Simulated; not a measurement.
## Where H_i (antibonding, by N) puts its levels in the gap of GaN (F-43m)

Aim: at which Fermi levels does H_i (antibonding, by N) in GaN (F-43m) change its charge? The model is a cell of 54 host atoms with 1 H put in.

Main program and level: unnamed code; place-levels on r2SCAN runs: charge-transition levels and formation energies with image-charge correction and potential alignment at the atomic sites; PAW set soft_1.

### 1. The starting structure

The cell holds 55 atoms: 27 Ga, 27 N and 1 H. Cell: a = 9.399 Å, b = 9.399 Å, c = 9.399 Å, α = 60.0°, β = 60.0°, γ = 60.0°. It derives from GaN (space group F-43m). Nearest the centre at fractional (0.461, 0.461, 0.285): H55 at 0.00 Å, N28 at 1.01 Å, Ga27 at 1.85 Å, Ga33 at 1.85 Å, Ga45 at 1.85 Å, N26 at 2.38 Å, N44 at 2.38 Å, N32 at 2.38 Å.

Coordinates:

```xyz
55
Lattice="0.0000 6.6461 6.6461 6.6461 0.0000 6.6461 6.6461 6.6461 0.0000" Properties=species:S:1:pos:R:3 pbc="T T T"
Ga    0.0000    0.0000    0.0000
N     1.1077    1.1077    1.1077
Ga    2.2154    2.2154    0.0000
N     3.3230    3.3230    1.1077
Ga    4.4307    4.4307    0.0000
N     5.5384    5.5384    1.1077
Ga    2.2154    0.0000    2.2154
N     3.3230    1.1077    3.3230
Ga    4.4307    2.2154    2.2154
N     5.5384    3.3230    3.3230
Ga    6.6461    4.4307    2.2154
N     7.7538    5.5384    3.3230
Ga    4.4307    0.0000    4.4307
N     5.5384    1.1077    5.5384
Ga    6.6461    2.2154    4.4307
N     7.7538    3.3230    5.5384
Ga    8.8614    4.4307    4.4307
N     9.9691    5.5384    5.5384
Ga    0.0000    2.2154    2.2154
N     1.1077    3.3230    3.3230
Ga    2.2154    4.4307    2.2154
N     3.3230    5.5384    3.3230
Ga    4.4307    6.6461    2.2154
N     5.5384    7.7538    3.3230
Ga    2.2154    2.2154    4.4307
N     3.3230    3.3230    5.5384
Ga    4.4307    4.4307    4.4307
N     5.5384    5.5384    5.5384
Ga    6.6461    6.6461    4.4307
N     7.7538    7.7538    5.5384
Ga    4.4307    2.2154    6.6461
N     5.5384    3.3230    7.7538
Ga    6.6461    4.4307    6.6461
N     7.7538    5.5384    7.7538
Ga    8.8614    6.6461    6.6461
N     9.9691    7.7538    7.7538
Ga    0.0000    4.4307    4.4307
N     1.1077    5.5384    5.5384
Ga    2.2154    6.6461    4.4307
N     3.3230    7.7538    5.5384
Ga    4.4307    8.8614    4.4307
N     5.5384    9.9691    5.5384
Ga    2.2154    4.4307    6.6461
N     3.3230    5.5384    7.7538
Ga    4.4307    6.6461    6.6461
N     5.5384    7.7538    7.7538
Ga    6.6461    8.8614    6.6461
N     7.7538    9.9691    7.7538
Ga    4.4307    4.4307    8.8614
N     5.5384    5.5384    9.9691
Ga    6.6461    6.6461    8.8614
N     7.7538    7.7538    9.9691
Ga    8.8614    8.8614    8.8614
N     9.9691    9.9691    9.9691
H     4.9529    4.9529    6.1239
```

The host's dielectric constants go in as inputs: 6.00 for the electrons alone, 10.56 with the ions, computed on the host (DFPT, PBEsol, on the r2SCAN cell), and a cell off the functional's own equilibrium shifts the ionic part.

The relaxed host is scaled by −1.5 % along all axes; the dielectric constants are those of the unstrained host.

The cell's shortest repeat is 9.4 Å.

### 2. What was run first

A transition level is the Fermi level at which two charge states cost the same, so each charge needs its own total energy, at its own relaxed structure.

Each atom starts 0.05 Å or so off its site in a random direction: a symmetric start keeps its symmetry, and would miss off-centre moves and Jahn–Teller distortions. Forces are taken on a 2×2×2 shifted mesh. The cell holds 1 electron more than the neutral one, with a uniform background that keeps it neutral on the whole.

The sampling was tested on the host first: at the k-points planned (1x1x1 shifted 0.25 0.25 0.25) its energy lies 0.068 eV an atom from the dense-mesh value, so the final energies take a denser sampling.

One of the inputs; charge, spin and start change from state to state.

File qm1.relax/input.yaml:

```yaml
crystal:
  lattice:
    - [0.0, 6.64608147, 6.64608147]
    - [6.64608147, 0.0, 6.64608147]
    - [6.64608147, 6.64608147, 0.0]
  atoms:
    - { symbol: Ga, position: [0.0, 0.0, 0.0] }
    - { symbol: "N", position: [0.08333333, 0.08333333, 0.08333333] }
    - { symbol: Ga, position: [0.0, 0.0, 0.33333333] }
    - { symbol: "N", position: [0.08333333, 0.08333333, 0.41666667] }
    - { symbol: Ga, position: [0.0, 0.0, 0.66666667] }
    - { symbol: "N", position: [0.08333333, 0.08333333, 0.75] }
    - { symbol: Ga, position: [0.0, 0.33333333, 0.0] }
    - { symbol: "N", position: [0.08333333, 0.41666667, 0.08333333] }
    - { symbol: Ga, position: [0.0, 0.33333333, 0.33333333] }
    - { symbol: "N", position: [0.08333333, 0.41666667, 0.41666667] }
    - { symbol: Ga, position: [0.0, 0.33333333, 0.66666667] }
    - { symbol: "N", position: [0.08333333, 0.41666667, 0.75] }
    - { symbol: Ga, position: [0.0, 0.66666667, 0.0] }
    - { symbol: "N", position: [0.08333333, 0.75, 0.08333333] }
    - { symbol: Ga, position: [0.0, 0.66666667, 0.33333333] }
    - { symbol: "N", position: [0.08333333, 0.75, 0.41666667] }
    - { symbol: Ga, position: [0.0, 0.66666667, 0.66666667] }
    - { symbol: "N", position: [0.08333333, 0.75, 0.75] }
    - { symbol: Ga, position: [0.33333333, 0.0, 0.0] }
    - { symbol: "N", position: [0.41666667, 0.08333333, 0.08333333] }
    - { symbol: Ga, position: [0.33333333, 0.0, 0.33333333] }
    - { symbol: "N", position: [0.41666667, 0.08333333, 0.41666667] }
    - { symbol: Ga, position: [0.33333333, 0.0, 0.66666667] }
    - { symbol: "N", position: [0.41666667, 0.08333333, 0.75] }
    - { symbol: Ga, position: [0.33333333, 0.33333333, 0.0] }
    - { symbol: "N", position: [0.41666667, 0.41666667, 0.08333333] }
    - { symbol: Ga, position: [0.33333333, 0.33333333, 0.33333333] }
    - { symbol: "N", position: [0.41666667, 0.41666667, 0.41666667] }
    - { symbol: Ga, position: [0.33333333, 0.33333333, 0.66666667] }
    - { symbol: "N", position: [0.41666667, 0.41666667, 0.75] }
    - { symbol: Ga, position: [0.33333333, 0.66666667, 0.0] }
    - { symbol: "N", position: [0.41666667, 0.75, 0.08333333] }
    - { symbol: Ga, position: [0.33333333, 0.66666667, 0.33333333] }
    - { symbol: "N", position: [0.41666667, 0.75, 0.41666667] }
    - { symbol: Ga, position: [0.33333333, 0.66666667, 0.66666667] }
    - { symbol: "N", position: [0.41666667, 0.75, 0.75] }
    - { symbol: Ga, position: [0.66666667, 0.0, 0.0] }
    - { symbol: "N", position: [0.75, 0.08333333, 0.08333333] }
    - { symbol: Ga, position: [0.66666667, 0.0, 0.33333333] }
    - { symbol: "N", position: [0.75, 0.08333333, 0.41666667] }
    - { symbol: Ga, position: [0.66666667, 0.0, 0.66666667] }
    - { symbol: "N", position: [0.75, 0.08333333, 0.75] }
    - { symbol: Ga, position: [0.66666667, 0.33333333, 0.0] }
    - { symbol: "N", position: [0.75, 0.41666667, 0.08333333] }
    - { symbol: Ga, position: [0.66666667, 0.33333333, 0.33333333] }
    - { symbol: "N", position: [0.75, 0.41666667, 0.41666667] }
    - { symbol: Ga, position: [0.66666667, 0.33333333, 0.66666667] }
    - { symbol: "N", position: [0.75, 0.41666667, 0.75] }
    - { symbol: Ga, position: [0.66666667, 0.66666667, 0.0] }
    - { symbol: "N", position: [0.75, 0.75, 0.08333333] }
    - { symbol: Ga, position: [0.66666667, 0.66666667, 0.33333333] }
    - { symbol: "N", position: [0.75, 0.75, 0.41666667] }
    - { symbol: Ga, position: [0.66666667, 0.66666667, 0.66666667] }
    - { symbol: "N", position: [0.75, 0.75, 0.75] }
    - { symbol: H, position: [0.460716, 0.460716, 0.284518] }
  host:
    repeats: [3, 3, 3]
    atoms:
      - { symbol: Ga, position: [0.0, 0.0, 0.0] }
      - { symbol: "N", position: [0.25, 0.25, 0.25] }
total_charge: -1
basis:
  ecutwfc: 500
  xc_grid: 2
hamiltonian:
  xc: r2scan
  pseudopotentials: { kind: paw, paw: { folder: soft_1 } }
kpoints:
  mp_grid: { grid: [2, 2, 2], shift: [0.5, 0.5, 0.5] }
scf:
  occupations: { method: fixed }
  max_iter: 100
output:
  forces: true
  charged_corrections:
    epsilon: 6.0
    static_epsilon: 10.56
    defect_position: [0.460716, 0.460716, 0.284518]
relax:
  f_tol: 0.02
  max_steps: 80
  random_displacement: { amplitude: 0.05, seed: 7828 }
checkpoint:
  write: "../qm1.relax.run"
  compress: false
  write_wavefunctions: true
  write_every: 100000
```

The run is started by

```
$ dft run input.yaml --threads 4 --pin off --max-ram 7536MiB --backend cpu --events-out ev --progress --plain --runs-dir out
```

The run of this state that the levels use, under r2SCAN:

File qm1.point/input.yaml:

```yaml
crystal:
  checkpoint: "../qm1.relax.run"
  host: checkpoint
total_charge: -1
basis:
  ecutwfc: 500
  xc_grid: 2
hamiltonian:
  xc: r2scan
  pseudopotentials: { kind: paw, paw: { folder: soft_1 } }
kpoints:
  mp_grid: { grid: [2, 2, 2], shift: [0.5, 0.5, 0.5] }
scf:
  occupations: { method: fixed }
  max_iter: 100
output:
  forces: true
  eigenvalues: true
  charged_corrections:
    epsilon: 6.0
    static_epsilon: 10.56
    defect_position: [0.460716, 0.460716, 0.284518]
  eigenstates: { localisation: true }
  populations: true
  band_densities: [{ bands: [v1, v1] }, { bands: [c1, c1] }]
  write_density: true
  write_potential: true
  volumetric_format: npy
  elf: true
checkpoint:
  read: "../qm1.relax.run"
  write: "../qm1.point.run"
  compress: false
  write_wavefunctions: false
  write_every: 100000
```

Relaxations under r2SCAN at a 2×2×2 shifted mesh; times on 4 threads of Arm Neoverse V1, shared host:

```csv
charge,moment (μB),occupations,outcome,steps,largest displacement against the far atoms (Å),time
−1,0,fixed,converged,11,0.86,9.7 min
0,1,fixed,converged,12,0.60,24 min
+1,0,fixed,converged,6,0.16,5.8 min
−1,2,fixed,converged,10,0.63,21 min
```

Single points under r2SCAN at a 2×2×2 shifted mesh; times on 4 threads of Arm Neoverse V1, shared host:

```csv
charge,moment (μB),occupations,outcome,time
−1,0,fixed,converged,59 s
0,1,fixed,converged,2.1 min
+1,0,fixed,converged,59 s
−1,2,fixed,converged,1.9 min
```

Distances (Å) from H55 to the nearest atoms after relaxation with r2SCAN:

```csv
charge,moment (μB),1.,2.,3.,4.,5.,6.
−1,0,N 1.00,N 2.01,N 2.01,N 2.01,Ga 2.23,Ga 2.23
−1,2,N 1.02,N 2.07,N 2.07,N 2.07,Ga 2.14,Ga 2.15
0,1,N 1.02,N 2.08,N 2.09,N 2.09,Ga 2.13,Ga 2.13
+1,0,N 1.03,Ga 2.03,Ga 2.03,Ga 2.03,N 2.27,N 2.27
```

### 3. place-levels, r2SCAN

A charged cell interacts with its images and the background, and its potential has another zero than the host's. place-levels removes the first by a point-charge model, screened by the static dielectric constant since the ions have relaxed around the charge, and the second by comparing potentials at atoms far from the defect.

The host is a run of the defect-free crystal in the same cutoffs, grids and k-points, so that basis and sampling errors cancel in part in the differences. The host is run in a cell of 2 atoms on a matching mesh. Its band edges are searched through the zone by a band path, so the gap is smaller than, or equal to, that on the mesh. Chemical potentials are energies per atom of H (H2 molecule), run with the same functional and cutoff.

File levels.point.yaml:

```yaml
host:
  run: host.point.run
states: [qm1.point.run, q0_M1.point.run, qp1.point.run, qm1_M2.point.run]
geometry_from:
  qm1.point.run: qm1.relax.run
  q0_M1.point.run: q0_M1.relax.run
  qp1.point.run: qp1.relax.run
  qm1_M2.point.run: qm1_M2.relax.run
  host.point.run: host.relax.run
chemical_potentials:
  H:
    energy: -15.945394
    dataset: "<sha256 of the dataset>"
epsilon: 6.0
static_epsilon: 10.56
vertical:
  - { from: qm1.point.run, to: qm1.point_neutral.run }
  - { from: qp1.point.run, to: qp1.point_neutral.run }
  - { from: qm1_M2.point.run, to: qm1_M2.point_neutral.run }
```

The run is started by

```
$ dft place-levels levels.point.yaml -- --threads 4 --pin off --max-ram 7536MiB
```

Numbers of over 12 decimals in the logs are rounded to 6 here.

The log of the run:

```text
[... repeated set-up lines and file paths are left out, and long positions are rounded to six places ...]
(+1/0) 3.309 eV above the valence edge (+3.382 eV without the band-filling correction), in the conduction band; not on the lower envelope
(0/-1) 3.121 eV above the valence edge (+3.496 eV without the band-filling correction), in the conduction band; not on the lower envelope
(+1/-1) 3.215 eV above the valence edge (+3.439 eV without the band-filling correction), in the conduction band: charges between them are lowest nowhere
formation energy of charge +1: +0.349 eV with the Fermi level at the valence edge
formation energy of charge 0: +3.658 eV with the Fermi level at the valence edge
formation energy of charge -1: +6.779 eV with the Fermi level at the valence edge
vertical -1 to 0: no energy, since no alignment is typed
  the change from vertical[0].from (qm1.point.run) to vertical[0].to (qm1.point_neutral.run): by its potential at epsilon 6 it stands at 0.381 0.380 0.573, with an rms radius of about 1.7 Å (0.8 0.8 1.3 Å across the planes of the cell's vectors); [...]
vertical +1 to 0: no energy, since no alignment is typed
  the change from vertical[1].from (qp1.point.run) to vertical[1].to (qp1.point_neutral.run): by its potential at epsilon 6 it stands at 0.370 0.369 0.646, with an rms radius of about 4.9 Å (2.5 2.5 3.4 Å across the planes of the cell's vectors); [...]
vertical -1 to 0: no energy, since no alignment is typed
  the change from vertical[2].from (qm1_M2.point.run) to vertical[2].to (qm1_M2.point_neutral.run): by its potential at epsilon 6 it stands at 0.341 0.341 0.481, with an rms radius of about 4.8 Å (2.8 2.8 2.6 Å across the planes of the cell's vectors); [...]
  edges by r2scan, gap 2.473 eV; the host is sampled to repeats of 18.80 Å
  the defect's cells are sampled to repeats of 18.80 Å, like sampling
  charge +1: -112787.1138 eV with its correction of +0.277 eV, at epsilon 10.56, aligned at sites: +0.0414 eV, mean over 16 atomic sites at or beyond 4.70 Å from the defect at [0.4607, 0.4607, 0.2845], with +0.000000 for the charge's moments and without [...]
  charge 0: +0.000 eV for its dipole among its images, +0.000 omitted
  charge -1: -112759.9206 eV with its correction of +0.220 eV, at epsilon 10.56, aligned at sites: +0.0152 eV, mean over 16 atomic sites at or beyond 4.70 Å from the defect at [0.4607, 0.4607, 0.2845], with +0.000000 for the charge's moments and without [...]
  charge -1: states[3] (qm1_M2.point.run) stands 0.541 eV higher, with a moment of 2.00 μB against 0.00
  of states[2] (qp1.point.run): it parts from the run at its places by a charge that spreads by about 3.4 Å along one vector (1.3 Å or more is wide), by its potential at epsilon 6, taken for that of held ions (one typed too small widens it), where the cell [...]
  of states[1] (q0_M1.point.run): a band-filling correction moves a carrier to the host's band edge, which changes its energy by -0.073 eV; stability_check_not_made
  of states[0] (qm1.point.run): a band-filling correction moves a carrier to the host's band edge, which changes its energy by -0.448 eV; its displacements don't fall off away from the defect: farther atoms stand 0.01 Å off the host's places. [...]
  of states[3] (qm1_M2.point.run): it parts from the run at its places by a charge that spreads by about 2.8 Å along one vector (1.3 Å or more is wide), by its potential at epsilon 6, taken for that of held ions (one typed too small widens it), where the cell [...]
  of vertical[0].from (qm1.point.run): its displacements don't fall off away from the defect: farther atoms stand 0.01 Å off the host's places. [...]
  of vertical[0].to (qm1.point_neutral.run): its displacements don't fall off away from the defect: farther atoms stand 0.01 Å off the host's places. [...]
  of vertical[1].from (qp1.point.run): it parts from the run at its places by a charge that spreads by about 3.4 Å along one vector (1.3 Å or more is wide), by its potential at epsilon 6, taken for that of held ions (one typed too small widens it), where the [...]
  of vertical[1].to (qp1.point_neutral.run): stability_check_not_made
  of vertical[2].from (qm1_M2.point.run): its moments are held at its close (magnetization.spin_locking), by a field of 0.157 eV a Bohr magneton, and its energy and levels are of the state that this holds: a run that lets them go can end lower; [...]
  of vertical[2].to (qm1_M2.point_neutral.run): stability_check_not_made
```

Run time: 0.45 s. Hardware: 4 threads of Arm Neoverse V1, shared host.

Levels between the charges placed, in eV above the valence top:

```csv
,gap (eV),(+1/0),(0/−1)
r2SCAN,2.47,3.31,3.12
```

Corrections by state:

```csv
charge,moment (μB),image terms and alignment (eV),band filling (eV),ε used,"over the lowest of its charge, as the program ranks them, band filling apart (eV)"
+1,0.0,0.277,-,10.56,0.000
0,1.0,0.000,-0.073,-,0.000
−1,0.0,0.220,-0.448,10.56,0.000
−1,2.0,0.141,-,10.56,0.541
```

The charged structures listed were also run neutral, and place-levels reads from each pair, by the potential or the spins, how wide the charge is by which they differ; that can be the carrier of either run.

```csv
charge,rms radius (Å),spread where it is widest against the cell (Å),wide from (Å),reading
+1,4.9,3.39,1.33,wide
−1,1.7,1.26,1.33,narrow
```

The neutral runs of these pairs need not share the spin of the lowest neutral state, and very wide values only mean spread over the cell.

From the program's caveats on the states, each cut to its opening words:

- charge +1: it parts from the run at its places by a charge that spreads by about 3.4 Å along one vector (1.3 Å or more is wide), by its potential at epsilon 6, taken for [...]
- charge 0 (1 μB): a band-filling correction moves a carrier to the host's band edge, which changes its energy by -0.073 eV
- charge 0 (1 μB), −1 (2 μB): flagged: stability check not made
- charge −1: a band-filling correction moves a carrier to the host's band edge, which changes its energy by -0.448 eV
- charge −1: its displacements don't fall off away from the defect: farther atoms stand 0.01 Å off the host's places
- charge −1 (2 μB): it parts from the run at its places by a charge that spreads by about 2.8 Å along one vector (1.3 Å or more is wide), by its potential at epsilon 6, taken for [...]
- charge −1 (2 μB): its moments are held at its close (magnetization.spin_locking), by a field of 0.157 eV a Bohr magneton, and its energy and levels are of the state that this [...]

The host's formation energy from the elements is -0.631 eV per atom at this strain; it sets how far the chemical potentials can move.

Formation energies (eV), Ga-rich (Δμ(Ga) = 0.00 eV, Δμ(N) = -1.26 eV, Δμ(H) = 0.00 eV):

```csv
charge,Fermi level at the valence top,at the conduction bottom
+1,0.35,2.82
0,3.66,3.66
−1,6.78,4.31
```

Formation energies (eV), N-rich (Δμ(N) = 0.00 eV, Δμ(Ga) = -1.26 eV, Δμ(H) = 0.00 eV):

```csv
charge,Fermi level at the valence top,at the conduction bottom
+1,0.35,2.82
0,3.66,3.66
−1,6.78,4.31
```

### 4. Outcome

```
gap of the host                                                          : 2.47 eV (r2SCAN)
level (plus 1/0)                                                         : 3.31 eV above the valence top, past the conduction bottom, not a change between lowest states (3.38 eV above the valence top without the band-filling term)
level (0/minus 1)                                                        : 3.12 eV above the valence top, past the conduction bottom, not a change between lowest states (3.50 eV above the valence top without the band-filling term)
lowest of the charges placed, just above the valence top (0.02 eV)       : +1
lowest of the charges placed, just below the conduction bottom (0.02 eV) : +1
lowest formation energy at mid-gap of the charges run, Ga-rich           : 1.59 eV
lowest formation energy at mid-gap of the charges run, N-rich            : 1.59 eV
```

**Reading.** Of the charges placed (−1, 0 and +1), +1 is the lowest from 0.02 eV above the valence top to 0.02 eV below the conduction bottom, a gap of 2.47 eV. Charges above +1 were not placed, so these runs say nothing of levels that involve them. States placed: +1 at 0 μB; 0 at 1 μB; −1 at 0 μB and 2 μB. Other spin states or structures, where not listed, weren't placed. The program finds carriers beyond a band edge of the host and adds a band-filling term at charge −1 (-0.45 eV) and 0 (-0.07 eV); steps to such a charge show no bound level, and a defect level inside a band would be read the same way. At charge −1 the atom put in ends up to 0.8 Å from its starting place, so the name tells the start alone and the levels can join different sites. H is taken at its element; compounds, which aren't counted here, bound the chemical potentials and would shift these formation energies. Keep in mind: r2SCAN makes the gap too small and tends to spread out bound carriers; where a gas molecule sets a chemical potential or the host's formation energy, its binding is uncorrected.

[Logs are printed without paths, hosts, clocks, repeated set-up lines and the standing remarks that a program may print on its own settings, such as how far it seeks lower states.]

[Hosts, paths, dates, database ids (printed as entryN), source tags and the programs' standing remarks are cut or masked in the printed files.]

[Where a table of states has a column of steps, it counts the stored structures, which are thinned; the runs took as many ionic steps or more.]

[A defect's name tells the site on which it was built; relaxed atoms can leave that site.]

[For some hosts the program warned that the k-mesh of the response run may be too coarse for force constants and the static dielectric constant; such warnings are not shown here.]
